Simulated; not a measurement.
# Lattice dynamics of InAs (F-43m)

How does InAs (F-43m) vibrate, and is this structure a minimum?

Method: DFT PBEsol, scalar-relativistic, plane waves, PAW; PAW set soft_1.

The database entry behind the starting cell differs from later determinations by our own check (about 0.4 % short), so it need not match the best structure at ambient conditions.

## (1) Starting point

The structure is cubic, space group F-43m (No. 216). Conventional cell: a = 6.036 Å, b = 6.036 Å, c = 6.036 Å, α = 90.00°, β = 90.00°, γ = 90.00°. In has 4 As at 2.61 Å nearest. Nearest to As lie 4 In at 2.61 Å. Farther neighbours are not listed.

## (2) Bringing the structure to rest

The cell and atoms are relaxed, since residual forces and stress would shift the frequencies.

input.yaml

```yaml
crystal:
  lattice:
    - [0.0, 3.018, 3.018]
    - [3.018, 0.0, 3.018]
    - [3.018, 3.018, 0.0]
  atoms:
    - { symbol: In, position: [0.0, 0.0, 0.0] }
    - { symbol: As, position: [0.25, 0.25, 0.25] }
kpoints:
  mp_grid: { grid: [12, 12, 12] }
hamiltonian:
  xc: pbesol
  pseudopotentials: { kind: paw, paw: { folder: soft_1 }, xc_functional: pbe }
scf:
  occupations: { method: gaussian, width: 0.1 }
output:
  forces: true
  stress: true
  eigenvalues: true
relax:
  adjacent_minimum: "off"
  f_tol: 0.005
  max_steps: 80
  cell: { stress_tol: 0.05 }
```

Command:

```
$ dft run input.yaml --threads 4 --pin off --max-ram 10240MiB --backend cpu --events-out ev --progress --plain --runs-dir out
```

Numbers of over 12 decimals in the logs are rounded to 6 here.

Output:

```text
Engine: dft, x86_64-unknown-linux-gnu
Pseudopotentials: kind: paw
Pseudopotential: In, paw, valence charge 13, recommended cutoff 420 eV (normal), soft_1/In.paw
Pseudopotential: As, paw, valence charge 15, recommended cutoff 420 eV (normal), soft_1/As.paw
Functional definition: PBEsol
  exchange = pbesol_x
  correlation = pbesol_c
Crystal: 2 atoms, lattice volume = 54.978 Å³
Basis set: ecut = 420 eV, 1067 PW (Γ), exchange–correlation on 60×60×60 points (8 copies of the dense FFT grid, shifted against one another)
Bands: 18, of which v1, the nominal top of the filled ones, is band 14 counted from 1 (13 counted from 0)
Symmetry: 24 space group operations
Space group: F-43m (ITA 216), of the structure as read, at distance tolerance 3.8e-5 Å
k-points: 72 of 1728 (time reversal used)
Non-local potential: In, projectors of the file, l = 0: 2, l = 1: 2, l = 2: 2, l = 3: 1
Non-local potential: As, projectors of the file, l = 0: 2, l = 1: 2, l = 2: 3, l = 3: 1
PAW form: soft (Blöchl's): semilocal exchange-correlation on the pseudo side does not see the compensation charge
PAW frozen core: In, regenerated for the run's functional, and the local potential with it (the file was generated under x = pbe(κ = 0.804, μ = 0.219515), c = pbe(β = 0.066725))
PAW frozen core: As, regenerated for the run's functional, and the local potential with it (the file was generated under x = pbe(κ = 0.804, μ = 0.219515), c = pbe(β = 0.066725))
PAW one-centre angular grid: In, 590 points (default); XC on 64 Gauss nodes
PAW one-centre angular grid: As, 590 points (default); XC on 64 Gauss nodes
Initial density: superposition of atomic densities (chi_scale 0.1, normalization cell, long waves kept (reshape's long-wave potential 0.00 eV rms))
Initial wavefunctions: pseudopotential atomic-orbital guess
Functional: x = pbesol(κ = 0.804, μ = 0.123457), c = pbesol(β = 0.046)
SCF iter   1: F=—  HF=-10338.982144 eV  |F-HF|=—  |Δ(HF+E_count)|=         —  Δρ=2.89e-2  dr2=3.69e-1  ethr=3.10e-3  ⟨swp⟩=6.0  Hψ=6477  notcnv=0
preconditioner: auto → none  [insulator: Δε(μ)=0.853 eV  Ē_g=14.704 eV  σ=0.100 eV  W_gap=0.80  n_scr=14 (ndim 8)  ℏωp=21.2 eV  f_vac=0.007  D(μ)=0.03/eV (n_scr^D=0)  ε∞_Penn≈3.1]
SCF iter   2: F=—  HF=-10338.903241 eV  |F-HF|=—  |Δ(HF+E_count)|=   7.89e-2  Δρ=1.32e-2  dr2=6.72e-2  ethr=1.32e-3  ⟨swp⟩=2.0  Hψ=2158  notcnv=0
SCF iter   3: F=—  HF=-10338.891993 eV  |F-HF|=—  |Δ(HF+E_count)|=   1.12e-2  Δρ=2.01e-3  dr2=5.05e-3  ethr=2.40e-4  ⟨swp⟩=3.0  Hψ=2233  notcnv=0
SCF iter   4: F=—  HF=-10338.890147 eV  |F-HF|=—  |Δ(HF+E_count)|=   1.85e-3  Δρ=6.24e-4  dr2=1.04e-4  ethr=1.80e-5  ⟨swp⟩=2.0  Hψ=2305  notcnv=0
SCF iter   5: F=—  HF=-10338.890173 eV  |F-HF|=—  |Δ(HF+E_count)|=   2.61e-5  Δρ=1.90e-4  dr2=7.11e-6  ethr=3.73e-7  ⟨swp⟩=3.0  Hψ=2305  notcnv=0
SCF iter   6: F=—  HF=-10338.890178 eV  |F-HF|=—  |Δ(HF+E_count)|=   4.85e-6  Δρ=1.61e-5  dr2=1.11e-7  ethr=2.54e-8  ⟨swp⟩=2.0  Hψ=1532  notcnv=0
SCF iter   7: F=-10338.890178 eV  HF=-10338.890178 eV  |F-HF|=1.64e-8  |Δ(HF+E_count)|=   6.88e-9  Δρ=4.96e-6  dr2=1.14e-8  ethr=3.57e-10  ⟨swp⟩=5.4  Hψ=5648  notcnv=0
SCF 1 converged in 7 iterations: F = -10338.890178 eV  dr2 = 1.14e-8
  greatest PAW one-centre occupation: 0.999 electrons in one spin orbital (limit 2), on the As atom at site 1 (counted from 0), in its partial waves of l = 2
relax step   1: F+E_penalty+E_count = -10338.89017784 eV  Δ(F+E_penalty+E_count) = +0.000e0 eV  max|allowed force component| = 8.789e-17 eV/Å  Δτ_max = 0.0000 Å  P = +1.506 GPa  Ω = 54.978 Å³  (7 SCF iters, dr2 threshold 1.00e-7 eV, accepted)
Crystal: 2 atoms, lattice volume = 56.868 Å³
Basis set: ecut = 420 eV, 1139 PW (Γ), exchange–correlation on 60×60×60 points (8 copies of the dense FFT grid, shifted against one another)
Initial density: handed on by an earlier stage of this run
Initial wavefunctions: those handed on with the density
iter 1 solved again at ethr=3.62e-6 eV; its pass at ethr=3.10e-3 eV (dr2=1.01e-3 eV) is discarded
SCF iter   1: F=—  HF=-10338.895824 eV  |F-HF|=—  |Δ(HF+E_count)|=         —  Δρ=1.13e-3  dr2=9.90e-4  ethr=3.62e-6  ⟨swp⟩=2.0  Hψ=8417  notcnv=0
preconditioner: auto → none  [insulator: Δε(μ)=0.685 eV  Ē_g=14.525 eV  σ=0.100 eV  W_gap=0.81  n_scr=14 (ndim 8)  ℏωp=20.9 eV  f_vac=0.104  D(μ)=0.03/eV (n_scr^D=0)  ε∞_Penn≈3.1]
SCF iter   2: F=—  HF=-10338.895716 eV  |F-HF|=—  |Δ(HF+E_count)|=   1.09e-4  Δρ=4.99e-4  dr2=1.31e-4  ethr=3.53e-6  ⟨swp⟩=2.0  Hψ=1549  notcnv=0
SCF iter   3: F=—  HF=-10338.895735 eV  |F-HF|=—  |Δ(HF+E_count)|=   1.90e-5  Δρ=1.61e-4  dr2=2.12e-5  ethr=4.67e-7  ⟨swp⟩=2.0  Hψ=2304  notcnv=0
SCF iter   4: F=—  HF=-10338.895735 eV  |F-HF|=—  |Δ(HF+E_count)|=   2.59e-7  Δρ=3.55e-5  dr2=4.43e-7  ethr=7.56e-8  ⟨swp⟩=2.0  Hψ=2305  notcnv=0
SCF iter   5: F=-10338.895735 eV  HF=-10338.895735 eV  |F-HF|=2.72e-8  |Δ(HF+E_count)|=   4.79e-7  Δρ=8.86e-6  dr2=2.53e-8  ethr=7.14e-10  ⟨swp⟩=5.6  Hψ=5914  notcnv=0
SCF 2 converged in 5 iterations: F = -10338.895735 eV  dr2 = 2.53e-8
relax step   2: F+E_penalty+E_count = -10338.89573540 eV  Δ(F+E_penalty+E_count) = -5.558e-3 eV  max|allowed force component| = 1.952e-17 eV/Å  Δτ_max = 0.0000 Å  P = -0.458 GPa  Ω = 56.868 Å³  energy of the carried Pulay correction = -2.512e-4 eV  (5 SCF iters, dr2 threshold 2.00e-7 eV, accepted)
Crystal: 2 atoms, lattice volume = 56.416 Å³
iter 1 solved again at ethr=2.34e-7 eV; its pass at ethr=3.10e-3 eV (dr2=6.56e-5 eV) is discarded
SCF iter   1: F=—  HF=-10338.896484 eV  |F-HF|=—  |Δ(HF+E_count)|=         —  Δρ=2.64e-4  dr2=5.28e-5  ethr=2.34e-7  ⟨swp⟩=2.0  Hψ=7522  notcnv=0
preconditioner: auto → none  [insulator: Δε(μ)=0.712 eV  Ē_g=14.556 eV  σ=0.100 eV  W_gap=0.80  n_scr=14 (ndim 8)  ℏωp=21.0 eV  f_vac=0.091  D(μ)=0.03/eV (n_scr^D=0)  ε∞_Penn≈3.1]
SCF iter   2: F=—  HF=-10338.896476 eV  |F-HF|=—  |Δ(HF+E_count)|=   7.53e-6  Δρ=1.16e-4  dr2=6.94e-6  ethr=1.89e-7  ⟨swp⟩=2.0  Hψ=1544  notcnv=0
SCF iter   3: F=—  HF=-10338.896477 eV  |F-HF|=—  |Δ(HF+E_count)|=   5.26e-7  Δρ=3.71e-5  dr2=1.13e-6  ethr=2.48e-8  ⟨swp⟩=2.0  Hψ=2304  notcnv=0
SCF iter   4: F=-10338.896477 eV  HF=-10338.896477 eV  |F-HF|=2.09e-8  |Δ(HF+E_count)|=   1.07e-7  Δρ=8.29e-6  dr2=2.28e-8  ethr=7.14e-10  ⟨swp⟩=6.1  Hψ=6192  notcnv=0
SCF 3 converged in 4 iterations: F = -10338.896477 eV  dr2 = 2.28e-8
relax step   3: F+E_penalty+E_count = -10338.89647665 eV  Δ(F+E_penalty+E_count) = -7.412e-4 eV  max|allowed force component| = 1.648e-17 eV/Å  Δτ_max = 0.0000 Å  P = -0.022 GPa  Ω = 56.416 Å³  energy of the carried Pulay correction = -1.919e-4 eV  (4 SCF iters, dr2 threshold 2.00e-7 eV, accepted)
Initial wavefunctions: pseudopotential atomic-orbital guess (no wavefunctions were taken with the density)
iter 1 solved again at ethr=6.38e-8 eV; its pass at ethr=3.10e-3 eV (dr2=1.79e-5 eV) is discarded
SCF iter   1: F=—  HF=-10338.896660 eV  |F-HF|=—  |Δ(HF+E_count)|=         —  Δρ=6.03e-5  dr2=1.20e-7  ethr=6.38e-8  ⟨swp⟩=3.0  Hψ=10009  notcnv=0
preconditioner: auto → none  [insulator: Δε(μ)=0.711 eV  Ē_g=14.557 eV  σ=0.100 eV  W_gap=0.80  n_scr=14 (ndim 8)  ℏωp=21.0 eV  f_vac=0.092  D(μ)=0.03/eV (n_scr^D=0)  ε∞_Penn≈3.1]
SCF iter   2: F=—  HF=-10338.896673 eV  |F-HF|=—  |Δ(HF+E_count)|=   1.31e-5  Δρ=3.02e-5  dr2=3.41e-8  ethr=4.30e-10  ⟨swp⟩=2.0  Hψ=2255  notcnv=0
SCF iter   3: F=—  HF=-10338.896678 eV  |F-HF|=—  |Δ(HF+E_count)|=   4.56e-6  Δρ=4.84e-6  dr2=1.42e-9  ethr=1.22e-10  ⟨swp⟩=2.0  Hψ=1585  notcnv=0
SCF iter   4: F=—  HF=-10338.896678 eV  |F-HF|=—  |Δ(HF+E_count)|=   1.11e-7  Δρ=3.72e-7  dr2=4.49e-11  ethr=5.08e-12  ⟨swp⟩=2.0  Hψ=2305  notcnv=0
SCF iter   5: F=-10338.896678 eV  HF=-10338.896678 eV  |F-HF|=7.28e-12  |Δ(HF+E_count)|=  1.78e-10  Δρ=1.57e-7  dr2=1.11e-11  ethr=1.00e-12  ⟨swp⟩=6.0  Hψ=5592  notcnv=0
SCF 4 converged in 5 iterations: F = -10338.896678 eV  dr2 = 1.11e-11
relax step   4: F+E_penalty+E_count = -10338.89667806 eV  Δ(F+E_penalty+E_count) = -2.014e-4 eV  max|allowed force component| = 1.924e-17 eV/Å  Δτ_max = 0.0000 Å  P = -0.021 GPa  Ω = 56.416 Å³  stress off target by 2.06e-2 GPa  SCF on the basis re-selected at this cell (its energy is not comparable with the rows above)  (5 SCF iters)
basis re-selected at this cell: Δ(F+E_penalty+E_count) = -2.014e-4 eV, ΔP = +0.001 GPa vs the last step (what re-selecting the basis moved, of the pressure what is left beyond the Pulay correction that the steps carried, after the strain that the cell walked since its last selection, with what the two solves' SCF thresholds leave and, on support functions, any second-order correction that the steps lacked; it is no m [...]
SCF converged after 5 iterations
Free energy (F): -10338.896678 eV
Harris-Foulkes:  -10338.896678 eV  (|F-HF|=7.28e-12)
Internal energy: -10338.896525 eV  (E = F + TS)
E sigma→0 (E₀):  -10338.896601 eV
Entropy (-TS):   -0.000153 eV (-0.077 meV/atom)
Fermi energy:    7.330912 eV
--- Per-component energies (eV) ---
  E_band       = -326.964452
  E_kinetic    = 316.588756
  E_local      = -3506.445099  (includes V_loc(G=0)·N_el)
  E_nonlocal   = -63.451480
  E_hartree    = 1740.260972
  E_xc         = -211.376974
  E_vxc        = -163.006559  (∫ρ·V_xc dr)
  E_paw        = -6109.537308  (= ΣΔE_a)
  E_vpaw       = -391.172179  (= ΣTr[D̂ρ^β])
  E_aug_tail   = 0.000146  (compensation charges beyond the density's cutoff)
  E_ewald      = -2506.137871
  E_core_change = 1.202334  (= ΣΔE_core)
  E_smearing   = -0.000153  (= −TS)
  E_closure    = -0.000000  (closes the sum)
  Σ components = -10338.896678   (vs F -10338.896678, Δ=0.00e0)
--- Forces (eV/Å), atoms counted from 1 ---
  atom   1  In     0.00000000     0.00000000    -0.00000000
  atom   2  As    -0.00000000    -0.00000000     0.00000000
  max |Σ_I F_I| component: 3.55e-17 eV/Å
--- Stress (GPa, compression-positive) ---
       -0.020586      -0.000000      -0.000000
       -0.000000      -0.020586       0.000000
       -0.000000       0.000000      -0.020586
  P = ⅓ Tr σ = -0.0206 GPa (-0.206 kbar)
--- Band table (eV; the first three rows and the last of 72) ---
  k-point 0: bands = [... 10 lower, -4.4917, 6.8797, 7.2703, 7.2703, 7.2703, 11.1291, 11.1291, 11.1291]
  k-point 1: bands = [... 10 lower, -4.4212, 5.9264, 7.1811, 7.1811, 7.9810, 11.1431, 11.2616, 11.2616]
  k-point 2: bands = [... 10 lower, -4.2177, 4.7308, 6.9644, 6.9644, 8.3953, 11.4818, 11.5647, 11.5647]
  k-point 71: bands = [... 10 lower, -2.5038, 1.6237, 4.3733, 4.4569, 11.3649, 11.4769, 12.1443, 13.2472]
--- Relaxed structure (3 steps of the walk, 3 accepted, 1 SCFs on fresh bases) ---
  F+E_penalty+E_count = -10338.89667806 eV   max|allowed force component| = 1.924e-17 eV/Å   (the final SCF, on the basis selected at the relaxed cell)
  cell:  # Å, volume = 56.4158 Å³
    - [0, 3.044086, 3.044086]
    - [3.044086, 0, 3.044086]
    - [3.044086, 3.044086, 0]
  atoms:
    - { symbol: In, position: [0, 0, 0] }
    - { symbol: As, position: [0.25, 0.25, 0.25] }
```

Wall time 8 s (4 threads of Intel Xeon 6975P-C (Granite Rapids), shared host); peak memory 0.45 GiB; 27 s of CPU time.

Step by step:

```tsv
step	energy less that of the first step (eV)	largest force component (eV/Å)	pressure (GPa)	volume (Å³)
1	0.0000	0.0000	1.51	54.98
2	-0.0056	0.0000	-0.46	56.87
3	-0.0063	0.0000	-0.02	56.42
4*	-0.0065	0.0000	-0.02	56.42
```

Relaxation steps marked * repeat the geometry before them on a plane-wave basis chosen anew for their cell, so energy and pressure can jump there.

The run keeps the 24 symmetry operations that it works with, so distortions that break them were not tested.

```tsv
conventional cell, symmetrised	before	after	change
a (Å)	6.036	6.088	+0.9 %
b (Å)	6.036	6.088	+0.9 %
c (Å)	6.036	6.088	+0.9 %
volume (Å³/atom)	27.49	28.21	+2.6 %
```

The relaxed structure:

```xyz
2
Lattice="0.0000 3.0441 3.0441 3.0441 0.0000 3.0441 3.0441 3.0441 0.0000" Properties=species:S:1:pos:R:3 pbc="T T T"
In    0.0000    0.0000    0.0000
As    1.5220    1.5220    1.5220
```

Numbers from this step:

```
pressure          : -0.02059 GPa
volume per atom   : 28.21 Å³
gap on the k-mesh : 0 eV
```

In this step the volume went from 27.49 to 28.21 Å³/atom.

## (3) Tight relaxation

Phonons need a cell at rest on their own settings, so the relaxation is repeated with tight tolerances on forces and stress on the k mesh and occupations of the first response run.

input.yaml, the sections that differ from step 2:

```yaml
crystal:
  lattice:
    - [0.0, 3.0440857753, 3.0440857753]
    - [3.0440857753, 0.0, 3.0440857753]
    - [3.0440857753, 3.0440857753, 0.0]
  atoms:
    - { symbol: In, position: [0.0, 0.0, 0.0] }
    - { symbol: As, position: [0.25, 0.25, 0.25] }
scf:
  occupations: { method: methfessel_paxton, width: 0.2 }
relax:
  adjacent_minimum: "off"
  f_tol: 0.001
  max_steps: 60
  cell: { stress_tol: 0.01 }
# kpoints, hamiltonian, output: as in step 2
```

Output:

```text
[...]
Crystal: 2 atoms, lattice volume = 56.416 Å³
Basis set: ecut = 420 eV, 1067 PW (Γ), exchange–correlation on 60×60×60 points (8 copies of the dense FFT grid, shifted against one another)
Bands: 18, of which v1, the nominal top of the filled ones, is band 14 counted from 1 (13 counted from 0)
Symmetry: 24 space group operations
[...]
k-points: 72 of 1728 (time reversal used)
[...]
k-point 71: bands = [... 10 lower, -2.4979, 1.6285, 4.3780, 4.4615, 11.3742, 11.4840, 12.1527, 13.2544]
--- Relaxed structure (2 steps of the walk, 2 accepted, 1 SCFs on fresh bases) ---
[...]
cell:  # Å, volume = 56.3854 Å³
    - [0, 3.043540, 3.043540]
    - [3.043540, 0, 3.043540]
    - [3.043540, 3.043540, 0]
  atoms:
    - { symbol: In, position: [0, 0, 0] }
    - { symbol: As, position: [0.25, 0.25, 0.25] }
[key lines of the parts left out:]
SCF converged after 4 iterations
Free energy (F): -10338.896389 eV
Fermi energy:    7.321092 eV
P = ⅓ Tr σ = 0.0080 GPa (0.080 kbar)
```

Run time: 5.5 s. Hardware: 4 threads; peak memory 0.44 GiB.

Little changed from the start: no atom moved by 0.005 Å and no cell edge by 0.1 %.

Numbers from this step:

```yaml
pressure: 0.008048 GPa
volume_per_atom: 28.19 Å³
```

The forces vanish by symmetry and the pressure is 0.008 GPa, within the tolerances set. The cell now holds 28.19 Å³/atom.

## (4) Linear response at the zone centre

The zone centre comes first: it holds the modes that light can see, as far as symmetry allows. No field response is asked, since the mesh shows no gap.

input.yaml, the sections that differ from step 3:

```yaml
crystal:
  lattice:
    - [0.0, 3.0435397065, 3.0435397065]
    - [3.0435397065, 0.0, 3.0435397065]
    - [3.0435397065, 3.0435397065, 0.0]
  atoms:
    - { symbol: In, position: [0.0, 0.0, 0.0] }
    - { symbol: As, position: [0.25, 0.25, 0.25] }
output:
  eigenvalues: true
phonons:
  method: dfpt
# kpoints, hamiltonian, scf: as in step 3
# relax: removed
```

Output:

```text
zone centre: on kpoints.mp_grid the ground state, and the responses unless they are solved on pairs of k-points, stand on 163 of the mesh's 1728 k-points, reduced under 8 symmetry operations, with k and −k counted as one. Each operation leaves every solved displacement unchanged or reverses it
[...]
Crystal: 2 atoms, lattice volume = 56.385 Å³
Basis set: ecut = 420 eV, 1067 PW (Γ), exchange–correlation on 60×60×60 points (8 copies of the dense FFT grid, shifted against one another)
Bands: 18, of which v1, the nominal top of the filled ones, is band 14 counted from 1 (13 counted from 0)
Symmetry: 24 space group operations
k-points: 163 of 1728 (irreducible under 8 space group operations, time reversal used)
[...]
SCF iter   1: F=—  HF=-10338.986115 eV  |F-HF|=—  |Δ(HF+E_count)|=         —  Δρ=2.82e-2  dr2=3.59e-1  ethr=3.10e-3  ⟨swp⟩=5.2  Hψ=14832  notcnv=0
[...]
SCF iter  10: F=-10338.896389 eV  HF=-10338.896389 eV  |F-HF|=7.28e-12  |Δ(HF+E_count)|=  1.46e-11  S|Δr|=    0.00e0  Δρ=2.31e-8  dr2=1.67e-13  ethr=1.00e-12  ⟨swp⟩=5.4  Hψ=11407  notcnv=0
SCF 1 converged in 10 iterations: F = -10338.896389 eV  dr2 = 1.67e-13
[...]
DFPT response loops at Γ: preconditioner auto → Kerker (q_TF=auto, 2.428 Å⁻¹) (partly filled bands, converged f_vac=0.092); β = 1.00, the filter's whole step (`scf.mixing.beta` (0.50) is not read by the response loops under this deck's `scf.mixing.preconditioner`; to damp them name `kerker` or `kerker_dos`, under which they read `scf.mixing.beta`, and type it under 1.00, their step now; both keys bind the ground state too); Broyden in place of MSR1
SCF converged after 10 iterations
[...]
Free energy (F): -10338.896389 eV
[...]
Internal energy: -10338.896832 eV  (E = F + TS)
E sigma→0 (E₀):  -10338.896500 eV
Entropy (-TS):   0.000443 eV (0.222 meV/atom)
Fermi energy:    7.321092 eV
[...]
--- Band table (eV; the first three rows and the last of 163) ---
  k-point 0: bands = [... 10 lower, -4.4882, 6.8893, 7.2772, 7.2772, 7.2772, 11.1364, 11.1364, 11.1364]
  k-point 1: bands = [... 10 lower, -4.4177, 5.9342, 7.1880, 7.1880, 7.9895, 11.1505, 11.2689, 11.2689]
  k-point 2: bands = [... 10 lower, -4.2139, 4.7377, 6.9710, 6.9710, 8.4038, 11.4897, 11.5721, 11.5721]
  k-point 162: bands = [... 10 lower, -2.4979, 1.6285, 4.3780, 4.4615, 11.3742, 11.4840, 12.1527, 13.2544]
--- Phonons (Γ-DFPT): 2 representative perturbations + reference, on 163 of 1728 k-points (Σ response iterations 6) ---
  k mesh reduced under 8 symmetry operations, with k and −k counted as one. Each operation leaves every solved displacement unchanged or reverses it
  ASR residual: 5.198e-5 → 0.000e0 eV/Å²; symmetrization residual: 1.404e-5 eV/Å²
  ASR residual per site (eV/Å²): 5.20e-5 4.18e-5
  Γ frequencies (cm⁻¹): 0.00 0.00 0.00 207.97 207.97 207.97
  non-analytic LO–TO correction: not included (Born effective charges unavailable; polar crystals: no LO–TO splitting at Γ)
```

It took 11 s on 4 threads; peak memory 0.76 GiB.

This step gave:

| Item | Value |
| --- | --- |
| sum-rule residual before enforcement | 5.20e-5 eV/Å² |
| point group | -43m |
| highest optical mode at the zone centre (no LO-TO term) | 208.0 cm⁻¹ |
| lowest optical zone-centre mode | 208.0 cm⁻¹ |

Patterns of degenerate modes are one choice out of their space. Modes at Γ, with each element's share of the kinetic energy:

```tsv
mode	frequency (cm⁻¹)	symmetry	In %	As %
1	0.0	acoustic	61	39
2	0.0	acoustic	61	39
3	0.0	acoustic	61	39
4	208.0	T2	39	61
5	208.0	T2	39	61
6	208.0	T2	39	61
```

Displacements in mode 4 (208.0 cm⁻¹), the largest set to 1:
```
In1  0.00 -0.65 -0.30
As2  0.01  1.00  0.46
```

Before it was imposed, the acoustic sum rule was missed by 5.2e-5 eV/Å². Small misses are needed for a sound result but don't prove that mesh and cutoff are converged. The lowest optical mode is real, 208 cm⁻¹.

(Part 1 of 2 ends here.)

[Logs are printed without paths, hosts, clocks, repeated set-up lines and the standing remarks that a program may print on its own settings, such as how far it seeks lower states.]

[Hosts, paths, dates, database ids (printed as entryN), source tags and the programs' standing remarks are cut or masked in the printed files.]
